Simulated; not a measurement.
# Cu2Se (Fm-3m): a soft mode frozen in, part 2 of 3

Which phase does Cu2Se (Fm-3m) fall into along its unstable mode, and how much energy does it gain?

DFT PBEsol, scalar-relativistic, plane waves, PAW; PAW set soft_1.

So far, highest frequency on the path or at a solved wavevector (cm⁻¹): step 2 (response at finite wavevector) 202. Also lowest frequency on the path (cm⁻¹): step 2 -64.0.

### 3. The mode frozen in, largest atomic shift 0 Å

The mode followed lies at q = (0, -0.5, -0.5) with frequency 64.0i cm⁻¹ and is 2-fold degenerate, the softest among the wavevectors solved. At small amplitude the distorted cell has space group no. 63 by a symmetry search on the positions. The undistorted cell that holds it gives the zero of energy on the same k mesh.

System of this step: Cu2Se. Symmetry: Fm-3m, No. 225, cubic system. Conventional cell: a = 5.718 Å, b = 5.718 Å, c = 5.718 Å, α = 90.00°, β = 90.00°, γ = 90.00°. Nearest to Cu lie 4 Se at 2.48 Å. Nearest to Se lie 8 Cu at 2.48 Å. Farther neighbours and most contacts between anions are not listed.

File input.yaml:

```yaml
crystal:
  lattice:
    - [0.0, -2.8591522412, -2.8591522412]
    - [0.0, 2.8591522412, -2.8591522412]
    - [5.7183044824, 0.0, 0.0]
  atoms:
    - { symbol: Cu, position: [0.0, 0.5, 0.25] }
    - { symbol: Cu, position: [0.5, 0.0, 0.75] }
    - { symbol: Cu, position: [0.0, 0.5, 0.75] }
    - { symbol: Cu, position: [0.5, 0.0, 0.25] }
    - { symbol: Se, position: [0.5, 0.5, 0.5] }
    - { symbol: Se, position: [0.0, 0.0, 0.0] }
kpoints:
  mp_grid: { grid: [10, 10, 6] }
hamiltonian:
  xc: pbesol
  pseudopotentials: { kind: paw, paw: { folder: soft_1 }, xc_functional: pbe }
scf:
  occupations: { method: methfessel_paxton, width: 0.2 }
output:
  forces: true
  stress: true
  eigenvalues: true
```

Run with:

```bash
dft run input.yaml --threads 4 --pin off --max-ram 10240MiB --backend cpu --events-out ev --progress --plain --runs-dir out
```

Numbers of over 12 decimals in the logs are rounded to 6 here.

What it wrote:

```text
[...]
Crystal: 6 atoms, lattice volume = 93.491 Å³
Basis set: ecut = 420 eV, 1875 PW (Γ), exchange–correlation on 60×60×80 points (8 copies of the dense FFT grid, shifted against one another)
Bands: 65, of which v1, the nominal top of the filled ones, is band 54 counted from 1 (53 counted from 0)
Symmetry: 32 space group operations
[...]
k-points: 84 of 600
[...]
k-point 0: bands = [... 50 lower, 11.3613, 12.1566, 13.3782, 13.3787, 13.3787, 14.6325, 14.6408, 16.3017, ... 7 higher]
  k-point 1: bands = [... 50 lower, 11.3733, 12.0523, 13.1119, 13.1119, 13.7223, 14.6769, 14.7383, 16.0098, ... 7 higher]
  k-point 2: bands = [... 50 lower, 11.4482, 11.8489, 12.5485, 12.5485, 14.4446, 14.8180, 14.9580, 15.4939, ... 7 higher]
  k-point 83: bands = [... 50 lower, 11.3756, 11.3756, 11.3756, 11.3756, 17.3271, 17.3271, 17.5411, 17.5411, ... 7 higher]
[key lines of the parts left out:]
SCF converged after 10 iterations
Free energy (F): -37203.351093 eV
Fermi energy:    13.370089 eV
P = ⅓ Tr σ = -0.0072 GPa (-0.072 kbar)
```

Run time: 9.4 s. Hardware: 4 threads of Arm Neoverse V1, shared host; peak memory 0.68 GiB; 36 s of CPU time.

This step gave:

```yaml
pressure: -0.007233 GPa
energy_from_the_undistorted_cell: 0 meV/atom
```

The run ends at a pressure of -0.01 GPa.

### 4. The mode frozen in, largest atomic shift 0.14 Å

The atoms are moved along the unstable eigenvector, the largest shift by 0.14 Å, with the cell fixed.

input.yaml, the sections that differ from step 3:

```yaml
crystal:
  lattice:
    - [0.0, -2.8591522412, -2.8591522412]
    - [0.0, 2.8591522412, -2.8591522412]
    - [5.7183044824, 0.0, 0.0]
  atoms:
    - { symbol: Cu, position: [-0.0244827816, 0.5244827816, 0.25] }
    - { symbol: Cu, position: [0.5244827816, -0.0244827816, 0.75] }
    - { symbol: Cu, position: [-0.0244827816, 0.5244827816, 0.75] }
    - { symbol: Cu, position: [0.5244827816, -0.0244827816, 0.25] }
    - { symbol: Se, position: [0.4786098622, 0.4786098622, 0.5] }
    - { symbol: Se, position: [0.0213901378, 0.0213901378, 0.0] }
# kpoints, hamiltonian, scf, output: as in step 3
```

What it wrote:

```text
[...]
Crystal: 6 atoms, lattice volume = 93.491 Å³
Basis set: ecut = 420 eV, 1875 PW (Γ), exchange–correlation on 60×60×80 points (8 copies of the dense FFT grid, shifted against one another)
Bands: 65, of which v1, the nominal top of the filled ones, is band 54 counted from 1 (53 counted from 0)
Symmetry: 8 space group operations
[...]
k-points: 124 of 600
[...]
k-point 0: bands = [... 50 lower, 11.3334, 12.2384, 13.1766, 13.2816, 13.3060, 14.5602, 14.8626, 16.2313, ... 7 higher]
  k-point 1: bands = [... 50 lower, 11.3399, 12.0894, 13.0047, 13.0187, 13.6825, 14.6473, 14.7762, 16.0329, ... 7 higher]
  k-point 2: bands = [... 50 lower, 11.5270, 11.8579, 12.4632, 12.5574, 14.4153, 14.7927, 14.8687, 15.4706, ... 7 higher]
  k-point 123: bands = [... 50 lower, 11.3048, 11.3048, 11.3834, 11.3834, 16.7955, 16.7955, 17.5282, 17.5282, ... 7 higher]
[key lines of the parts left out:]
SCF converged after 10 iterations
Free energy (F): -37203.390125 eV
Fermi energy:    13.303963 eV
P = ⅓ Tr σ = -0.0120 GPa (-0.120 kbar)
```

Elapsed: 15 s, on 4 threads; peak memory 0.81 GiB.

Numbers from this step:

| Quantity | Value |
| --- | --- |
| pressure | -0.01204 GPa |
| gap on the k-mesh | 0.02433 eV |
| energy from the undistorted cell | -6.559 meV/atom |

The energy, extrapolated to zero smearing, is -6.56 meV/atom against the undistorted cell.

The run ends at a pressure of -0.01 GPa, with forces up to 0.12 eV/Å.

### 5. Energy along the mode, all amplitudes (two of the runs are shown above)

An imaginary frequency means negative curvature, so the energy should fall and then rise again as anharmonic terms take over.

This step gave:

```
depth at the lowest point sampled  : 6.559 meV/atom
largest atomic shift at that point : 0.14 Å
```

Table of energy from the parent by largest atomic shift:

| largest atomic shift (Å) | energy from the parent (meV/atom) |
| --- | --- |
| 0.000 | 0 |
| 0.040 | -0.748 |
| 0.080 | -2.77 |
| 0.140 | -6.56 |
| 0.220 | -5.00 |
| 0.320 | 38.2 |

Displacement at unit largest shift by atom:

| atom | x (Å) | y (Å) | z (Å) | size |
| --- | --- | --- | --- | --- |
| Cu1 | 0.00 | 1.00 | 0.00 | 1.00 |
| Cu2 | 0.00 | -1.00 | 0.00 | 1.00 |
| Cu3 | 0.00 | 1.00 | 0.00 | 1.00 |
| Cu4 | 0.00 | -1.00 | 0.00 | 1.00 |
| Se5 | 0.00 | 0.00 | 0.87 | 0.87 |
| Se6 | 0.00 | 0.00 | -0.87 | 0.87 |

The lowest of the steps tried is at 0.14 Å, 6.56 meV/atom below the parent; the bottom of the well need not coincide with a step.

### 6. Relaxation from the frozen mode

Starting from the lowest point found, all atoms and the cell are let go, so that strain and other modes of the same symmetry can join in.

input.yaml, as its differences from that of step 4:

```diff
@@ -23 +23,6 @@
   eigenvalues: true
+relax:
+  adjacent_minimum: "off"
+  f_tol: 0.002
+  max_steps: 120
+  cell: { stress_tol: 0.03 }
```

What it wrote:

```text
[...]
Crystal: 6 atoms, lattice volume = 93.491 Å³
Basis set: ecut = 420 eV, 1875 PW (Γ), exchange–correlation on 60×60×80 points (8 copies of the dense FFT grid, shifted against one another)
Bands: 65, of which v1, the nominal top of the filled ones, is band 54 counted from 1 (53 counted from 0)
Symmetry: 8 space group operations
[...]
k-points: 124 of 600
[...]
SCF iter   1: F=—  HF=-37203.978944 eV  |F-HF|=—  |Δ(HF+E_count)|=         —  Δρ=4.49e-2  dr2=1.96e0  ethr=3.10e-3  ⟨swp⟩=5.5  Hψ=25099  notcnv=0  defer=4
[...]
SCF iter  10: F=-37203.390125 eV  HF=-37203.390125 eV  |F-HF|=7.25e-9  |Δ(HF+E_count)|=   2.22e-9  S|Δr|=    0.00e0  Δρ=8.11e-6  dr2=4.92e-8  ethr=9.26e-11  ⟨swp⟩=9.3  Hψ=37678  notcnv=0
SCF 1 converged in 10 iterations: F = -37203.390125 eV  dr2 = 4.92e-8
[...]
relax step   1: F+E_penalty+E_count = -37203.39012503 eV  Δ(F+E_penalty+E_count) = +0.000e0 eV  max|allowed force component| = 1.191e-1 eV/Å  Δτ_max = 0.0000 Å  P = -0.012 GPa  Ω = 93.491 Å³  (10 SCF iters, dr2 threshold 1.00e-7 eV, accepted)
Crystal: 6 atoms, lattice volume = 93.358 Å³
Basis set: ecut = 420 eV, 1835 PW (Γ), exchange–correlation on 60×60×80 points (8 copies of the dense FFT grid, shifted against one another)
[...]
SCF iter   7: F=-37203.413334 eV  HF=-37203.413334 eV  |F-HF|=9.88e-8  |Δ(HF+E_count)|=   1.05e-7  S|Δr|=    0.00e0  Δρ=1.49e-5  dr2=2.40e-7  ethr=5.56e-10  ⟨swp⟩=5.2  Hψ=33625  notcnv=0
SCF 2 converged in 7 iterations: F = -37203.413334 eV  dr2 = 2.40e-7
relax step   2: F+E_penalty+E_count = -37203.41333379 eV  Δ(F+E_penalty+E_count) = -2.321e-2 eV  max|allowed force component| = 1.093e-1 eV/Å  Δτ_max = 0.0207 Å  P = -0.027 GPa  Ω = 93.358 Å³  energy of the carried Pulay correction = +9.957e-5 eV  (7 SCF iters, dr2 threshold 6.00e-7 eV, accepted)
Crystal: 6 atoms, lattice volume = 93.174 Å³
Basis set: ecut = 420 eV, 1827 PW (Γ), exchange–correlation on 60×60×80 points (8 copies of the dense FFT grid, shifted against one another)
[...]
SCF iter   7: F=-37203.441048 eV  HF=-37203.441049 eV  |F-HF|=7.47e-8  |Δ(HF+E_count)|=   3.04e-7  S|Δr|=    0.00e0  Δρ=1.77e-5  dr2=3.28e-7  ethr=5.56e-10  ⟨swp⟩=3.5  Hψ=34951  notcnv=0
SCF 3 converged in 7 iterations: F = -37203.441048 eV  dr2 = 3.28e-7
relax step   3: F+E_penalty+E_count = -37203.44104845 eV  Δ(F+E_penalty+E_count) = -2.771e-2 eV  max|allowed force component| = 1.008e-1 eV/Å  Δτ_max = 0.0240 Å  P = -0.036 GPa  Ω = 93.174 Å³  energy of the carried Pulay correction = +2.376e-4 eV  (7 SCF iters, dr2 threshold 6.00e-7 eV, accepted)
[... from here on, the SCF cycles and remarks between the steps are left out ...]
relax step   4: F+E_penalty+E_count = -37203.47077781 eV  Δ(F+E_penalty+E_count) = -2.973e-2 eV  max|allowed force component| = 1.215e-1 eV/Å  Δτ_max = 0.0264 Å  P = -0.031 GPa  Ω = 92.930 Å³  energy of the carried Pulay correction = +4.206e-4 eV  (7 SCF iters, dr2 threshold 6.00e-7 eV, accepted)
relax step   5: F+E_penalty+E_count = -37203.52815604 eV  Δ(F+E_penalty+E_count) = -5.738e-2 eV  max|allowed force component| = 2.149e-1 eV/Å  Δτ_max = 0.1348 Å  P = +0.445 GPa  Ω = 91.527 Å³  energy of the carried Pulay correction = +1.482e-3 eV  (9 SCF iters, dr2 threshold 6.00e-7 eV, accepted)
relax step   6: F+E_penalty+E_count = -37203.46526215 eV  Δ(F+E_penalty+E_count) = +6.289e-2 eV  max|allowed force component| = 1.352e-1 eV/Å  Δτ_max = 0.0750 Å  P = -0.967 GPa  Ω = 92.553 Å³  energy of the carried Pulay correction = +7.038e-4 eV  (9 SCF iters, dr2 threshold 6.00e-7 eV, rejected (line search))
relax step   7: F+E_penalty+E_count = -37203.54391133 eV  Δ(F+E_penalty+E_count) = -1.576e-2 eV  max|allowed force component| = 1.721e-2 eV/Å  Δτ_max = 0.0367 Å  P = -0.140 GPa  Ω = 91.952 Å³  energy of the carried Pulay correction = +1.159e-3 eV  (13 SCF iters, accepted)
relax step   8: F+E_penalty+E_count = -37203.54411717 eV  Δ(F+E_penalty+E_count) = -2.058e-4 eV  max|allowed force component| = 6.503e-3 eV/Å  Δτ_max = 0.0013 Å  P = +0.121 GPa  Ω = 91.745 Å³  energy of the carried Pulay correction = +1.316e-3 eV  (6 SCF iters, dr2 threshold 8.66e-8 eV, accepted)
relax step   9: F+E_penalty+E_count = -37203.54408365 eV  Δ(F+E_penalty+E_count) = +3.352e-5 eV  max|allowed force component| = 2.401e-4 eV/Å  Δτ_max = 0.0003 Å  P = +0.006 GPa  Ω = 91.846 Å³  energy of the carried Pulay correction = +1.239e-3 eV  (5 SCF iters, dr2 threshold 4.05e-8 eV, accepted)
relax step  10: F+E_penalty+E_count = -37203.54290061 eV  Δ(F+E_penalty+E_count) = +1.183e-3 eV  max|allowed force component| = 1.322e-3 eV/Å  Δτ_max = 0.0000 Å  P = +0.000 GPa  Ω = 91.846 Å³  stress off target by 3.83e-2 GPa  SCF on the basis re-selected at this cell (its energy is not comparable with the rows above)  (10 SCF iters)
relax step  11: F+E_penalty+E_count = -37203.54292448 eV  Δ(F+E_penalty+E_count) = -2.387e-5 eV  max|allowed force component| = 2.035e-4 eV/Å  Δτ_max = 0.0008 Å  P = +0.001 GPa  Ω = 91.834 Å³  energy of the carried Pulay correction = +9.031e-6 eV  (6 SCF iters, dr2 threshold 3.66e-9 eV, accepted)
[...]
SCF iter   5: F=-37203.542915 eV  HF=-37203.542915 eV  |F-HF|=0.00e0  |Δ(HF+E_count)|=  2.91e-11  S|Δr|=    0.00e0  Δρ=1.34e-7  dr2=1.66e-11  ethr=1.00e-12  ⟨swp⟩=4.1  Hψ=36969  notcnv=0
SCF 12 converged in 5 iterations: F = -37203.542915 eV  dr2 = 1.66e-11
relax step  12: F+E_penalty+E_count = -37203.54291509 eV  Δ(F+E_penalty+E_count) = +9.390e-6 eV  max|allowed force component| = 1.984e-4 eV/Å  Δτ_max = 0.0000 Å  P = +0.001 GPa  Ω = 91.834 Å³  stress off target by 6.00e-3 GPa  SCF on the basis re-selected at this cell (its energy is not comparable with the rows above)  (5 SCF iters)
[...]
SCF converged after 5 iterations
[...]
Free energy (F): -37203.542915 eV
[...]
Internal energy: -37203.544344 eV  (E = F + TS)
E sigma→0 (E₀):  -37203.543272 eV
Entropy (-TS):   0.001429 eV (0.238 meV/atom)
Fermi energy:    13.510050 eV
[...]
--- Forces (eV/Å), atoms counted from 1 ---
  atom   1  Cu     0.00000000     0.00003271     0.00000000
  atom   2  Cu     0.00000000    -0.00003271    -0.00000000
  atom   3  Cu     0.00000000     0.00003271     0.00000000
  atom   4  Cu     0.00000000    -0.00003271     0.00000000
  atom   5  Se     0.00000000     0.00000000     0.00019840
  atom   6  Se     0.00000000     0.00000000    -0.00019840
  max |Σ_I F_I| component: 6.94e-18 eV/Å
--- Stress (GPa, compression-positive) ---
        0.000923       0.000000       0.000000
        0.000000       0.005999       0.000000
        0.000000       0.000000      -0.003250
  P = ⅓ Tr σ = 0.0012 GPa (0.012 kbar)
--- Band table (eV; the first three rows and the last of 124) ---
  k-point 0: bands = [... 50 lower, 11.7871, 12.6635, 12.8601, 13.4291, 13.6783, 14.3371, 15.3259, 16.6394, ... 7 higher]
  k-point 1: bands = [... 50 lower, 11.7417, 12.4575, 12.8631, 13.0857, 14.1154, 14.4817, 15.1330, 16.2388, ... 7 higher]
  k-point 2: bands = [... 50 lower, 12.0408, 12.1975, 12.4693, 12.7759, 14.8616, 14.8870, 14.9005, 15.4900, ... 7 higher]
  k-point 123: bands = [... 50 lower, 11.3211, 11.3211, 11.5277, 11.5277, 16.6230, 16.6230, 17.8420, 17.8420, ... 7 higher]
--- Relaxed structure (10 steps of the walk, 9 accepted, 2 SCFs on fresh bases) ---
  F+E_penalty+E_count = -37203.54291509 eV   max|allowed force component| = 1.984e-4 eV/Å   (the final SCF, on the basis selected at the relaxed cell)
  cell:  # Å, volume = 91.8341 Å³
    - [0.0, -3.115954, -2.730054]
    - [0.0, 3.115954, -2.730054]
    - [5.397738, 0.0, 0.0]
  atoms:
    - { symbol: Cu, position: [-0.048752, 0.548752, 0.25] }
    - { symbol: Cu, position: [0.548752, -0.048752, 0.750000] }
    - { symbol: Cu, position: [-0.048752, 0.548752, 0.750000] }
    - { symbol: Cu, position: [0.548752, -0.048752, 0.25] }
    - { symbol: Se, position: [0.447495, 0.447495, 0.5] }
    - { symbol: Se, position: [0.052505, 0.052505, 0] }
```

Wall time 3.2 min (4 threads); peak memory 0.85 GiB.

The steps of the relaxation:

| step | energy less that of the first step (eV) | largest force component (eV/Å) | pressure (GPa) | volume (Å³) |
| --- | --- | --- | --- | --- |
| 1 | 0.0000 | 0.1191 | -0.01 | 93.49 |
| 2 | -0.0232 | 0.1093 | -0.03 | 93.36 |
| 3 | -0.0509 | 0.1008 | -0.04 | 93.17 |
| 4 | -0.0807 | 0.1215 | -0.03 | 92.93 |
| 5 | -0.1380 | 0.2149 | 0.44 | 91.53 |
| 6 | -0.0751 | 0.1352 | -0.97 | 92.55 |
| 7 | -0.1538 | 0.0172 | -0.14 | 91.95 |
| 8 | -0.1540 | 0.0065 | 0.12 | 91.75 |
| 9 | -0.1540 | 0.0002 | 0.01 | 91.85 |
| 10* | -0.1528 | 0.0013 | 0.00 | 91.85 |
| 11 | -0.1528 | 0.0002 | 0.00 | 91.83 |
| 12* | -0.1528 | 0.0002 | 0.00 | 91.83 |

Relaxation steps marked * repeat the geometry before them on a plane-wave basis chosen anew for their cell, so energy and pressure can jump there. Relaxation step 6 was tried and not accepted.

Forces are held to the 8 operations that the run works with; a distortion that breaks them can't arise in this run.

| conventional cell, symmetrised | before | after | change |
| --- | --- | --- | --- |
| a (Å) | 5.718 | 6.232 | +9.0 % |
| b (Å) | 5.718 | 5.460 | -4.5 % |
| c (Å) | 5.718 | 5.398 | -5.6 % |
| volume (Å³/atom) | 15.58 | 15.31 | -1.8 % |

The atoms that moved most (Å, as changes of fractional coordinates times the final cell):

| atom | dx | dy | dz | length |
| --- | --- | --- | --- | --- |
| Se6 | 0.000 | 0.000 | -0.170 | 0.170 |
| Se5 | 0.000 | 0.000 | 0.170 | 0.170 |
| Cu1 | 0.000 | 0.151 | 0.000 | 0.151 |
| Cu2 | 0.000 | -0.151 | 0.000 | 0.151 |
| Cu4 | 0.000 | -0.151 | 0.000 | 0.151 |
| Cu3 | 0.000 | 0.151 | 0.000 | 0.151 |

Final coordinates:

```xyz
6
Lattice="0.0000 -3.1160 -2.7301 0.0000 3.1160 -2.7301 5.3977 0.0000 0.0000" Properties=species:S:1:pos:R:3 pbc="T T T"
Cu    1.3494    1.8618   -1.3650
Cu    4.0483   -1.8618   -1.3650
Cu    4.0483    1.8618   -1.3650
Cu    1.3494   -1.8618   -1.3650
Se    2.6989    0.0000   -2.4434
Se    0.0000    0.0000   -0.2867
```

Numbers from this step:

```yaml
pressure: 0.001224 GPa
volume_per_atom: 15.31 Å³
gap_on_the_k_mesh: 0 eV
```

The distorted start has space group Cmcm; the relaxation ends in Cmcm.

### 7. The new phase in its own primitive cell

The relaxed structure is symmetrised, reduced to its primitive cell and relaxed tightly, as its phonons need.

input.yaml, the sections that differ from step 6:

```yaml
crystal:
  lattice:
    - [3.1159536584, -2.730053544, 0.0]
    - [3.1159536584, 2.730053544, 0.0]
    - [0.0, 0.0, 5.3977375738]
  atoms:
    - { symbol: Cu, position: [0.2012482779, 0.2012482779, 0.0] }
    - { symbol: Cu, position: [0.7987517221, 0.7987517221, 0.5] }
    - { symbol: Cu, position: [0.2012482779, 0.2012482779, 0.5] }
    - { symbol: Cu, position: [0.7987517221, 0.7987517221, 0.0] }
    - { symbol: Se, position: [0.3025048057, 0.6974951943, 0.25] }
    - { symbol: Se, position: [0.6974951943, 0.3025048057, 0.75] }
kpoints:
  mp_grid: { grid: [10, 10, 8] }
relax:
  adjacent_minimum: "off"
  f_tol: 0.001
  max_steps: 60
  cell: { stress_tol: 0.01 }
# hamiltonian, scf, output: as in step 6
```

What it wrote:

```text
[...]
Crystal: 6 atoms, lattice volume = 91.834 Å³
Basis set: ecut = 420 eV, 1789 PW (Γ), exchange–correlation on 60×60×80 points (8 copies of the dense FFT grid, shifted against one another)
Bands: 65, of which v1, the nominal top of the filled ones, is band 54 counted from 1 (53 counted from 0)
Symmetry: 8 space group operations
[...]
k-points: 155 of 800
[...]
- [3.1159536584, -2.730053544, 0.0]
    - [3.1159536584, 2.730053544, 0.0]
    - [0.0, 0.0, 5.3977375738]
  atoms:
    - { symbol: Cu, position: [0.2012482779, 0.2012482779, 0.0] }
    - { symbol: Cu, position: [0.798752, 0.798752, 0.5] }
    - { symbol: Cu, position: [0.2012482779, 0.2012482779, 0.5] }
    - { symbol: Cu, position: [0.798752, 0.798752, 0.0] }
    - { symbol: Se, position: [0.302505, 0.6974951943, 0.25] }
    - { symbol: Se, position: [0.6974951943, 0.302505, 0.75] }
[key lines of the parts left out:]
SCF converged after 8 iterations
Free energy (F): -37203.542814 eV
Fermi energy:    13.513055 eV
P = ⅓ Tr σ = 0.0027 GPa (0.027 kbar)
```

Wall time 40 s (4 threads); peak memory 0.93 GiB.

Little changed from the start: no atom moved by 0.005 Å and no cell edge by 0.1 %.

Numbers from this step:

```yaml
pressure: 0.002679 GPa
```

The largest force component left is 0.46 meV/Å and the pressure is 0.003 GPa, within the tolerances set. The cell now holds 15.31 Å³/atom.

(Continued in part 3 of 3.)

[Logs are printed without paths, hosts, clocks, repeated set-up lines and the standing remarks that a program may print on its own settings, such as how far it seeks lower states.]

[Hosts, paths, dates, database ids (printed as entryN), source tags and the programs' standing remarks are cut or masked in the printed files.]
